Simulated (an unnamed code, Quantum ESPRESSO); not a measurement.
# KMgF3 (Pm-3m): faulty phonon inputs

What do faulty inputs do to a phonon run on KMgF3 (Pm-3m)?

Program: Quantum ESPRESSO 7.5. Level of theory: DFT LDA, scalar-relativistic, plane waves, JTH PAW pseudopotentials. Results are calculated unless marked as measured.

**1. The structure**

It takes space group Pm-3m (No. 221, cubic). The conventional cell has a = 3.906 Å, b = 3.906 Å, c = 3.906 Å, α = 90.00°, β = 90.00°, γ = 90.00°. Nearest to K lie 12 F at 2.76 Å. Nearest to Mg lie 6 F at 1.95 Å. Nearest to F lie 2 Mg at 1.95 Å and 4 K at 2.76 Å. Farther neighbours and most contacts between anions are not listed.

**2. Self-consistent run for the response**

The response is built on this ground state, so it is converged far tighter than an energy would need. With a gap, occupations are fixed, which also allows the response to an electric field.

Contents of scf.in:

```
 &control
    calculation='scf',
    prefix='x',
    outdir='./tmp',
    pseudo_dir='./pseudo',
    tprnfor=.true.,
    tstress=.true.,
 /
 &system
    ibrav=0,
    nat=5,
    ntyp=3,
    ecutwfc=50.0,
    ecutrho=250.0,
    occupations='fixed',
    nbnd=22,
 /
 &electrons
    conv_thr=1.0d-12,
    mixing_beta=0.7,
    electron_maxstep=100,
 /
ATOMIC_SPECIES
 K      39.0983  K.upf
 Mg     24.3050  Mg.upf
 F      18.9984  F.upf
CELL_PARAMETERS angstrom
     3.906440220    0.000000000    0.000000000
     0.000000000    3.906440220    0.000000000
     0.000000000    0.000000000    3.906440220
ATOMIC_POSITIONS crystal
 K      0.500000000   0.500000000   0.500000000
 Mg     0.000000000   0.000000000   0.000000000
 F      0.500000000   0.000000000   0.000000000
 F      0.000000000   0.500000000   0.000000000
 F      0.000000000   0.000000000   0.500000000
K_POINTS automatic
 6 6 6 0 0 0
```

Launch:

```sh
> OMP_NUM_THREADS=1 mpirun -n 4 pw.x -nk 4 -in scf.in > scf.out
```

The program printed:

```text
[banners, grids, parts of the stress and lines that vanish by symmetry left out]
Program PWSCF v.7.5
     file K.upf: wavefunction(s)  3S 4S 3P 4P 0D renormalized
     file Mg.upf: wavefunction(s)  3P renormalized
[...]
kinetic-energy cutoff     =      50.0000  Ry
     charge density cutoff     =     250.0000  Ry
     scf convergence threshold =      1.0E-12
[...]
Exchange-correlation= SLA PW NOGX NOGC
                           (   1   4   0   0   0   0   0)
[...]
48 Sym. Ops., with inversion, found
[...]
number of k points=    20
[...]
End of self-consistent calculation
[...]
highest occupied, lowest unoccupied level (ev):     3.3265   10.7633
!    total energy              =    -425.14324508 Ry
[...]
convergence has been achieved in  13 iterations
[...]
atom    1 type  1   force =     0.00000000    0.00000000    0.00000000
     atom    2 type  2   force =     0.00000000    0.00000000    0.00000000
     atom    3 type  3   force =     0.00000000    0.00000000    0.00000000
     atom    4 type  3   force =     0.00000000    0.00000000    0.00000000
     atom    5 type  3   force =     0.00000000    0.00000000    0.00000000
     Total force =     0.000000     Total SCF correction =     0.000000
[...]
total   stress  (Ry/bohr**3)                   (kbar)     P=        1.63
[...]
XML data file, charge density, pseudopotentials, collected wavefunctions

   JOB DONE.
```

Wall time 13 s (4 MPI ranks of Arm Neoverse N1, shared host); 53 s of CPU time.

This step gave:

| Item | Value |
| --- | --- |
| volume per atom | 11.92 Å³ |
| pressure | 0.1630 GPa |
| gap on the k-mesh | 7.437 eV |

The cell stands at 0.16 GPa, close enough for phonons.

**3. Linear response at Γ**

At q = 0 one unit cell holds all displacements; symmetry groups them into irreducible representations that are solved one by one. The response to a field gives ε∞ and the Born charges, which polar modes need.

Contents of ph.in:

```
phonons
 &inputph
    prefix='x',
    outdir='./tmp',
    fildyn='g.dyn',
    tr2_ph=1.0d-18,
    epsil=.true.,
 /
0.000000000 0.000000000 0.000000000
```

Launch:

```sh
> OMP_NUM_THREADS=1 mpirun -n 4 ph.x -nk 4 -in ph.in > ph.out
```

The program printed:

```text
[banners, grids, parts of the stress and lines that vanish by symmetry left out]
[banner, memory and clock lines left out]
Program PHONON v.7.5

     ./tmp/x.save/

     file K.upf: wavefunction(s)  3S 4S 3P 4P 0D renormalized
     file Mg.upf: wavefunction(s)  3P renormalized
     file F.upf: wavefunction(s)  0S 2P 0P renormalized

     IMPORTANT: XC functional enforced from input :
     Exchange-correlation= PW
                           (   1   4   0   0   0   0   0)
     Any further DFT definition will be discarded
     Please, verify this is what you really want

     G-vector sticks info

     Reading collected, re-writing distributed wavefunctions in ./tmp/

     Number and degeneracy of irreps per q-point
       N         xq(1)         xq(2)         xq(3)   N irreps
       1   0.000000000   0.000000000   0.000000000       5
        3   3   3   3   3

     Calculation of q =    0.0000000   0.0000000   0.0000000

     phonons

     bravais-lattice index     =            0
     lattice parameter (alat)  =       7.3821  a.u.
     unit-cell volume          =     402.2908 (a.u.)^3
     number of atoms/cell      =            5
     number of atomic types    =            3
     kinetic-energy cut-off    =      50.0000  Ry
     charge density cut-off    =     250.0000  Ry
     convergence threshold     =      1.0E-18
     beta                      =       0.7000
     number of iterations used =            4
     Exchange-correlation= PW
                           (   1   4   0   0   0   0   0)

     celldm(1)=    7.38210  celldm(2)=    0.00000  celldm(3)=    0.00000
     celldm(4)=    0.00000  celldm(5)=    0.00000  celldm(6)=    0.00000

     crystal axes: (cart. coord. in units of alat)
               a(1) = (  1.0000  0.0000  0.0000 )
               a(2) = (  0.0000  1.0000  0.0000 )
               a(3) = (  0.0000  0.0000  1.0000 )

     reciprocal axes: (cart. coord. in units 2 pi/alat)
               b(1) = (  1.0000  0.0000  0.0000 )
               b(2) = (  0.0000  1.0000  0.0000 )
               b(3) = (  0.0000  0.0000  1.0000 )

     Atoms inside the unit cell:

     Cartesian axes

     site n.  atom      mass           positions (alat units)
        1  K      39.0983   tau(    1) = (    0.50000    0.50000    0.50000  )
        2  Mg     24.3050   tau(    2) = (    0.00000    0.00000    0.00000  )
        3  F      18.9984   tau(    3) = (    0.50000    0.00000    0.00000  )
        4  F      18.9984   tau(    4) = (    0.00000    0.50000    0.00000  )
        5  F      18.9984   tau(    5) = (    0.00000    0.00000    0.50000  )

     Computing dynamical matrix for
                    q = (   0.0000000   0.0000000   0.0000000 )

     49 Sym.Ops. (with q -> -q+G )

     G cutoff =  345.0964  (  26961 G-vectors)     FFT grid: ( 40, 40, 40)
     G cutoff =  276.0771  (  19309 G-vectors)  smooth grid: ( 36, 36, 36)
     number of k points=    20
                       cart. coord. in units 2pi/alat
        k(    1) = (   0.0000000   0.0000000   0.0000000), wk =   0.0092593
        k(    2) = (   0.0000000   0.0000000   0.1666667), wk =   0.0555556
        k(    3) = (   0.0000000   0.0000000   0.3333333), wk =   0.0555556
        [... further k-points left out ...]

     PseudoPot. # 1 for K  read from file:
     ./pseudo/K.upf
     Pseudo is Projector augmented-wave + core cor, Zval =  9.0
     Shape of augmentation charge: SINC**2
     Using radial grid of 1013 points,  5 beta functions with:
                l(1) =   0
                l(2) =   0
                l(3) =   1
                l(4) =   1
                l(5) =   2
     Q(r) pseudized with 0 coefficients

     PseudoPot. # 2 for Mg read from file:
     ./pseudo/Mg.upf
     Pseudo is Projector augmented-wave + core cor, Zval = 10.0
     Shape of augmentation charge: SINC**2
     Using radial grid of  976 points,  4 beta functions with:
                l(1) =   0
                l(2) =   0
                l(3) =   1
                l(4) =   1
     Q(r) pseudized with 0 coefficients

     PseudoPot. # 3 for F  read from file:
     ./pseudo/F.upf
     Pseudo is Projector augmented-wave + core cor, Zval =  7.0
     Shape of augmentation charge: SINC**2
     Using radial grid of  953 points,  4 beta functions with:
                l(1) =   0
                l(2) =   0
                l(3) =   1
                l(4) =   1
     Q(r) pseudized with 0 coefficients

     Mode symmetry, O_h (m-3m)  point group:

     Electric field:
     Dielectric constant
     Born effective charges as d Force / d E

     Atomic displacements:
     There are    5 irreducible representations

     Representation     1      3 modes -  To be done

     Representation     2      3 modes -  To be done

     Representation     3      3 modes -  To be done

     Representation     4      3 modes -  To be done

     Representation     5      3 modes -  To be done

     Alpha used in Ewald sum =   2.3000

     Electric Fields Calculation

      thresh= 1.000E-02 alpha_mix =  0.700 |ddv_scf|^2 =  2.016E-08

      thresh= 1.420E-05 alpha_mix =  0.700 |ddv_scf|^2 =  4.424E-09

      thresh= 6.651E-06 alpha_mix =  0.700 |ddv_scf|^2 =  3.273E-11

      thresh= 5.721E-07 alpha_mix =  0.700 |ddv_scf|^2 =  1.350E-12

      thresh= 1.162E-07 alpha_mix =  0.700 |ddv_scf|^2 =  2.549E-14

      thresh= 1.597E-08 alpha_mix =  0.700 |ddv_scf|^2 =  2.395E-16

      thresh= 1.547E-09 alpha_mix =  0.700 |ddv_scf|^2 =  2.003E-18

      thresh= 1.415E-10 alpha_mix =  0.700 |ddv_scf|^2 =  1.238E-19

     End of electric fields calculation

          Dielectric constant in cartesian axis

          (       2.147905247       0.000000000       0.000000000 )
          (       0.000000000       2.147905247       0.000000000 )
          (       0.000000000       0.000000000       2.147905247 )

          Effective charges (d Force / dE) in cartesian axis without acoustic sum rule applied (asr)

           atom    1  K     Mean Z*:        1.19140
      Ex  (        1.19140        0.00000        0.00000 )
      Ey  (        0.00000        1.19140        0.00000 )
      Ez  (        0.00000        0.00000        1.19140 )
           atom    2  Mg    Mean Z*:        1.96954
      Ex  (        1.96954        0.00000        0.00000 )
      Ey  (        0.00000        1.96954        0.00000 )
      Ez  (        0.00000        0.00000        1.96954 )
           atom    3  F     Mean Z*:       -1.05641
      Ex  (       -1.23096        0.00000        0.00000 )
      Ey  (        0.00000       -0.96913        0.00000 )
      Ez  (        0.00000        0.00000       -0.96913 )
           atom    4  F     Mean Z*:       -1.05641
      Ex  (       -0.96913        0.00000        0.00000 )
      Ey  (        0.00000       -1.23096        0.00000 )
      Ez  (        0.00000        0.00000       -0.96913 )
           atom    5  F     Mean Z*:       -1.05641
      Ex  (       -0.96913        0.00000        0.00000 )
      Ey  (        0.00000       -0.96913        0.00000 )
      Ez  (        0.00000        0.00000       -1.23096 )

          Effective charges Sum: Mean:       -0.00827
             -0.00827        0.00000        0.00000
              0.00000       -0.00827        0.00000
              0.00000        0.00000       -0.00827

          Effective charges (d Force / dE) in cartesian axis with asr applied:
           atom    1  K     Mean Z*:        1.19306
      E*x (        1.19306        0.00000        0.00000 )
      E*y (        0.00000        1.19306        0.00000 )
      E*z (        0.00000        0.00000        1.19306 )
           atom    2  Mg    Mean Z*:        1.97120
      E*x (        1.97120        0.00000        0.00000 )
      E*y (        0.00000        1.97120        0.00000 )
      E*z (        0.00000        0.00000        1.97120 )
           atom    3  F     Mean Z*:       -1.05475
      E*x (       -1.22930        0.00000        0.00000 )
      E*y (        0.00000       -0.96748        0.00000 )
      E*z (        0.00000        0.00000       -0.96748 )
           atom    4  F     Mean Z*:       -1.05475
      E*x (       -0.96748        0.00000        0.00000 )
      E*y (        0.00000       -1.22930        0.00000 )
      E*z (        0.00000        0.00000       -0.96748 )
           atom    5  F     Mean Z*:       -1.05475
      E*x (       -0.96748        0.00000        0.00000 )
      E*y (        0.00000       -0.96748        0.00000 )
      E*z (        0.00000        0.00000       -1.22930 )

     Representation #   1 modes #   1   2   3

     Self-consistent Calculation

      thresh= 1.000E-02 alpha_mix =  0.700 |ddv_scf|^2 =  9.688E-07

      thresh= 9.843E-05 alpha_mix =  0.700 |ddv_scf|^2 =  3.954E-08

      thresh= 1.989E-05 alpha_mix =  0.700 |ddv_scf|^2 =  1.089E-09

      thresh= 3.300E-06 alpha_mix =  0.700 |ddv_scf|^2 =  1.184E-11

      thresh= 3.442E-07 alpha_mix =  0.700 |ddv_scf|^2 =  8.527E-14

      thresh= 2.920E-08 alpha_mix =  0.700 |ddv_scf|^2 =  9.717E-16

[...]
End of self-consistent calculation

     Convergence has been achieved

     Representation #   2 modes #   4   5   6

     Self-consistent Calculation

[...]
End of self-consistent calculation

     Convergence has been achieved

     Representation #   3 modes #   7   8   9

     Self-consistent Calculation

[...]
End of self-consistent calculation

     Convergence has been achieved

     Representation #   4 modes #  10  11  12

     Self-consistent Calculation

[...]
thresh= 3.124E-10 alpha_mix =  0.700 |ddv_scf|^2 =  1.539E-19

     End of self-consistent calculation

     Convergence has been achieved

     Representation #   5 modes #  13  14  15

     Self-consistent Calculation

      thresh= 1.000E-02 alpha_mix =  0.700 |ddv_scf|^2 =  4.880E-07

      thresh= 6.985E-05 alpha_mix =  0.700 |ddv_scf|^2 =  2.556E-10

      thresh= 1.599E-06 alpha_mix =  0.700 |ddv_scf|^2 =  2.080E-12

      thresh= 1.442E-07 alpha_mix =  0.700 |ddv_scf|^2 =  4.207E-15

      thresh= 6.486E-09 alpha_mix =  0.700 |ddv_scf|^2 =  1.754E-17

      thresh= 4.188E-10 alpha_mix =  0.700 |ddv_scf|^2 =  2.910E-19

     End of self-consistent calculation

     Convergence has been achieved

     Number of q in the star =    1
     List of q in the star:
          1   0.000000000   0.000000000   0.000000000

          Dielectric constant in cartesian axis

          (       2.147905247       0.000000000       0.000000000 )
          (       0.000000000       2.147905247       0.000000000 )
          (       0.000000000       0.000000000       2.147905247 )

          Effective charges (d Force / dE) in cartesian axis without acoustic sum rule applied (asr)

           atom    1  K     Mean Z*:        1.19140
      Ex  (        1.19140        0.00000        0.00000 )
      Ey  (        0.00000        1.19140        0.00000 )
      Ez  (        0.00000        0.00000        1.19140 )
           atom    2  Mg    Mean Z*:        1.96954
      Ex  (        1.96954        0.00000        0.00000 )
      Ey  (        0.00000        1.96954        0.00000 )
      Ez  (        0.00000        0.00000        1.96954 )
           atom    3  F     Mean Z*:       -1.05641
      Ex  (       -1.23096        0.00000        0.00000 )
      Ey  (        0.00000       -0.96913        0.00000 )
      Ez  (        0.00000        0.00000       -0.96913 )
           atom    4  F     Mean Z*:       -1.05641
      Ex  (       -0.96913        0.00000        0.00000 )
      Ey  (        0.00000       -1.23096        0.00000 )
      Ez  (        0.00000        0.00000       -0.96913 )
           atom    5  F     Mean Z*:       -1.05641
      Ex  (       -0.96913        0.00000        0.00000 )
      Ey  (        0.00000       -0.96913        0.00000 )
      Ez  (        0.00000        0.00000       -1.23096 )

          Effective charges Sum: Mean:       -0.00827
             -0.00827        0.00000        0.00000
              0.00000       -0.00827        0.00000
              0.00000        0.00000       -0.00827

          Effective charges (d Force / dE) in cartesian axis with asr applied:
           atom    1  K     Mean Z*:        1.19306
      E*x (        1.19306        0.00000        0.00000 )
      E*y (        0.00000        1.19306        0.00000 )
      E*z (        0.00000        0.00000        1.19306 )
           atom    2  Mg    Mean Z*:        1.97120
      E*x (        1.97120        0.00000        0.00000 )
      E*y (        0.00000        1.97120        0.00000 )
      E*z (        0.00000        0.00000        1.97120 )
           atom    3  F     Mean Z*:       -1.05475
      E*x (       -1.22930        0.00000        0.00000 )
      E*y (        0.00000       -0.96748        0.00000 )
      E*z (        0.00000        0.00000       -0.96748 )
           atom    4  F     Mean Z*:       -1.05475
      E*x (       -0.96748        0.00000        0.00000 )
      E*y (        0.00000       -1.22930        0.00000 )
      E*z (        0.00000        0.00000       -0.96748 )
           atom    5  F     Mean Z*:       -1.05475
      E*x (       -0.96748        0.00000        0.00000 )
      E*y (        0.00000       -0.96748        0.00000 )
      E*z (        0.00000        0.00000       -1.22930 )

     Diagonalizing the dynamical matrix

     q = (    0.000000000   0.000000000   0.000000000 )

 **************************************************************************
     freq (    1) =      -0.059538 [THz] =      -1.985988 [cm-1]
     freq (    2) =      -0.059538 [THz] =      -1.985988 [cm-1]
     freq (    3) =      -0.059538 [THz] =      -1.985988 [cm-1]
     freq (    4) =       4.792324 [THz] =     159.854734 [cm-1]
     freq (    5) =       4.792324 [THz] =     159.854734 [cm-1]
     freq (    6) =       4.792324 [THz] =     159.854734 [cm-1]
     freq (    7) =       5.584861 [THz] =     186.290919 [cm-1]
     freq (    8) =       5.584861 [THz] =     186.290919 [cm-1]
     freq (    9) =       5.584861 [THz] =     186.290919 [cm-1]
     freq (   10) =       8.537585 [THz] =     284.783195 [cm-1]
     freq (   11) =       8.537585 [THz] =     284.783195 [cm-1]
     freq (   12) =       8.537585 [THz] =     284.783195 [cm-1]
     freq (   13) =      15.834865 [THz] =     528.194245 [cm-1]
     freq (   14) =      15.834865 [THz] =     528.194245 [cm-1]
     freq (   15) =      15.834865 [THz] =     528.194245 [cm-1]
 **************************************************************************

     Mode symmetry, O_h (m-3m)  point group:

     freq (   1-   3) =         -2.0  [cm-1]   --> T_1u G_15  G_4- I
     freq (   4-   6) =        159.9  [cm-1]   --> T_1u G_15  G_4- I
     freq (   7-   9) =        186.3  [cm-1]   --> T_2u G_25  G_5-
     freq (  10-  12) =        284.8  [cm-1]   --> T_1u G_15  G_4- I
     freq (  13-  15) =        528.2  [cm-1]   --> T_1u G_15  G_4- I
```

Run time: 11 min. Hardware: 4 MPI ranks.

This step gave:

| Item | Value |
| --- | --- |
| miss of the charge sum rule | 0.008280 e |
| largest acoustic frequency at the zone centre before the sum rule | -1.99 cm⁻¹ |
| highest optical zone-centre mode (no LO-TO term) | 528.2 cm⁻¹ |
| lowest optical zone-centre mode | 159.8 cm⁻¹ |
| mean high-frequency dielectric constant | 2.148 |
| largest Born charge in size (third of the trace) | 1.970 e |

(Continued in part 2 of 2.)

[Host names and launcher messages were left out of these logs when they were recorded.]

[Logs are printed without paths, hosts, clocks, repeated set-up lines and the standing remarks that a program may print on its own settings, such as how far it seeks lower states.]

[Hosts, paths, dates, database ids (printed as entryN), source tags and the programs' standing remarks are cut or masked in the printed files.]
